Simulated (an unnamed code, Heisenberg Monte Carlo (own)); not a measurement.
**From J_ij to an ordering temperature, by hand: BeCo**

Task: from a short table of exchange couplings for BeCo, derive the molecular field and what follows from it.

Program: the unnamed code. Level of theory: PBEsol; plane-wave spin-polarised DFT, collinear, default PAW files, exchange couplings from one run's states. Results are calculated unless marked as measured.

In doubt: couplings from runs with rigid moments are approximate, which bears on exchange couplings and what follows from them.

## 1. The structure

It takes space group Pm-3m (No. 221, cubic). Conventional cell: a = 2.606 Å, b = 2.606 Å, c = 2.606 Å, α = 90.00°, β = 90.00°, γ = 90.00°. Nearest to Be lie 8 Co at 2.26 Å. Co has 8 Be at 2.26 Å nearest. Farther neighbours are not listed.

## 2. Given

The input, input.yaml:

```yaml
crystal:
  lattice:
    - [2.606, 0.0, 0.0]
    - [0.0, 2.606, 0.0]
    - [0.0, 0.0, 5.212]
  atoms:
    - { symbol: Be, position: [0.0, 0.0, 0.0] }
    - { symbol: Be, position: [0.0, 0.0, 0.5] }
    - { symbol: Co, position: [0.5, 0.5, 0.25], spin: 0.4 }
    - { symbol: Co, position: [0.5, 0.5, 0.75], spin: 0.4 }
magnetization:
  spin_polarized: true
kpoints:
  mp_grid: { grid: [18, 18, 9] }
  band_path:
    path:
      - [0.0, 0.0, 0.0]
      - [0.0, 0.5, 0.0]
      - [0.5, 0.5, 0.0]
      - [0.0, 0.0, 0.0]
      - [0.5, 0.5, 1.0]
      - [0.0, 0.5, 0.0]
      - [0.5, 0.5, 1.0]
    npoints: 11
hamiltonian:
  xc: pbesol
scf:
  occupations: { method: fermi_dirac, width: 0.1 }
  lower_state_search: "off"
output:
  write_bands: true
  eigenstates:
    nscf_kmesh: { grid: [22, 22, 11] }
    top_band: c38
    exchange_couplings: { magnetic: [{ species: Co }] }
checkpoint:
  read: ground.run
```

Run with:

```
dft run input.yaml --threads 2 --pin off --max-ram 5120MiB --backend cpu --events-out ev --progress --plain --runs-dir out
```

Numbers of over 12 decimals in the logs are rounded to 6 here.

Log:

```text
[...]
k-point 0 ↑: bands = [... 15 lower, 12.8941, 14.0762, 14.0762, 14.0762, 14.1735, 15.5322, 21.9242, 21.9242, ... 1 higher]
  k-point 1 ↑: bands = [... 15 lower, 12.9238, 14.0320, 14.0320, 14.0790, 14.1706, 15.6354, 21.5553, 22.0285, ... 1 higher]
  k-point 2 ↑: bands = [... 15 lower, 13.0106, 13.9092, 13.9092, 14.0874, 14.1620, 15.9626, 20.6510, 22.3319, ... 1 higher]
  k-point 274 ↓: bands = [... 15 lower, 13.6999, 15.1213, 15.1295, 16.2101, 16.2101, 17.0685, 17.0685, 20.7676, ... 1 higher]
[key lines of the parts left out:]
SCF converged after 2 iterations
Magnetization: 0.6955 μB (19.3478 up, 18.6522 down)
Free energy (F): -10367.988965 eV
Fermi energy:    14.315379 eV
```

Run time: 2.6 min. Hardware: 2 threads of Arm Neoverse V2, shared host; peak memory 1.2 GiB.

No rotation is typed; constrained moments failed or did not fit here, and the run fell back to rigid ones.

This run about the ferromagnetic state, at rigid moments, gave the couplings below. The convention is E = −Σ J_ij e_i·e_j over ordered pairs of unit vectors, so every pair counts twice and J > 0 favours parallel moments. The Co atoms that carry the moments see the same couplings, so one of them stands for all; s is +1 for neighbours whose moment is parallel in this state and −1 for opposed ones.

```tsv
distance (Å)	neighbours z	s	J (meV)
2.61	6	+1	1.2
3.69	12	+1	0.134
4.51	8	+1	0.0909
5.21	6	+1	0.015
5.83	24	+1	0.0063
6.38	24	+1	-0.00978
7.37	12	+1	-0.0104
7.82	6	+1	-0.0533
7.82	24	+1	0.00083
```

Shells beyond 7.82 Å are left out: from this cut on the running sum stays, over the next shells, within 2.5 % of the sum out to 9.0 Å, so closeness to the program's value is partly built in; the exercise shows the formula.

## 3. Mean-field temperature

Replace the neighbours of one spin by their thermal mean, ⟨e_j⟩ = s_j m ẑ. Since each pair enters the energy twice, the spin feels E = −h e_z with h = 2 J₀ m and J₀ = Σ z s J. A classical unit vector in this field has m = L(h/k_BT), and the Langevin function starts as L(x) ≈ x/3. A solution with m ≠ 0 first appears where 2 J₀/(3 k_BT) = 1.

| distance (Å) | z × s × J | term (meV) | running J₀ (meV) | 2 J₀/3k_B (K) |
| --- | --- | --- | --- | --- |
| 2.61 | 6 × (+1) × (1.2) | 7.20 | 7.20 | 55.7 |
| 3.69 | 12 × (+1) × (0.134) | 1.61 | 8.81 | 68.1 |
| 4.51 | 8 × (+1) × (0.0909) | 0.727 | 9.54 | 73.8 |
| 5.21 | 6 × (+1) × (0.015) | 0.09 | 9.63 | 74.5 |
| 5.83 | 24 × (+1) × (0.0063) | 0.151 | 9.78 | 75.6 |
| 6.38 | 24 × (+1) × (-0.00978) | -0.235 | 9.54 | 73.8 |
| 7.37 | 12 × (+1) × (-0.0104) | -0.125 | 9.42 | 72.9 |
| 7.82 | 6 × (+1) × (-0.0533) | -0.320 | 9.10 | 70.4 |
| 7.82 | 24 × (+1) × (0.00083) | 0.0199 | 9.12 | 70.5 |

With k_B = 0.08617 meV/K: T = 2 × 9.117 / (3 × 0.08617) = 70.5 K. The program, summing all shells, gives 72.2 K.

## 4. Outcome

| Item | Value |
| --- | --- |
| J₀ from the table | 9.12 meV |
| mean-field temperature by hand | 70.5 K |
| mean-field temperature of the program | 72.2 K |

What this shows: The table gives J₀ = 9.12 meV and a mean-field temperature of 70.5 K, 2.3 % from the program's value. Summed by distance, the neighbours at 2.61 Å support the order most, with 7.20 meV. The negative terms, 3 of 9, work against the order and lower J₀ by 0.679 meV together. Fluctuations lower the estimate: 53.5 K by Tyablikov, 52.2 K by Monte Carlo (own code), smoothed heat-capacity peak and 57.5 K by its susceptibility peak, against 72.2 K in mean field.

What this leaves open: In sibling runs with other settings (doping; 4 of 4 at rigid moments) the mean-field temperature, where this order stays the lowest by its couplings, runs from 15.2 to 458 K. This exercise is set only for crystals whose listed pairs give the program's mean-field value within 4 %, so that agreement is no test of the method. Temperatures are for classical spins of fixed length. Couplings at rigid moments can miss size and sign. Moments collapsed or turned in other starts, so a Heisenberg model is a rough guide here. The cell is a database entry; whether it is the phase that this substance takes at low temperature was not checked, so the results belong to this structure alone. The program's own search for lower states was off in the run that this rests on.

[Logs and program files are shortened in this print: banners, set-up blocks, solver, clock and traceback lines can be left out without a mark of their own.]

[Logs are printed without paths, hosts, clocks, repeated set-up lines and the standing remarks that a program may print on its own settings, such as how far it seeks lower states.]

[Hosts, paths, dates, database ids (printed as entryN), source tags and the programs' standing remarks are cut or masked in the printed files.]

[Where a cell is said to come from a database of computed structures, the database is the Materials Project.]
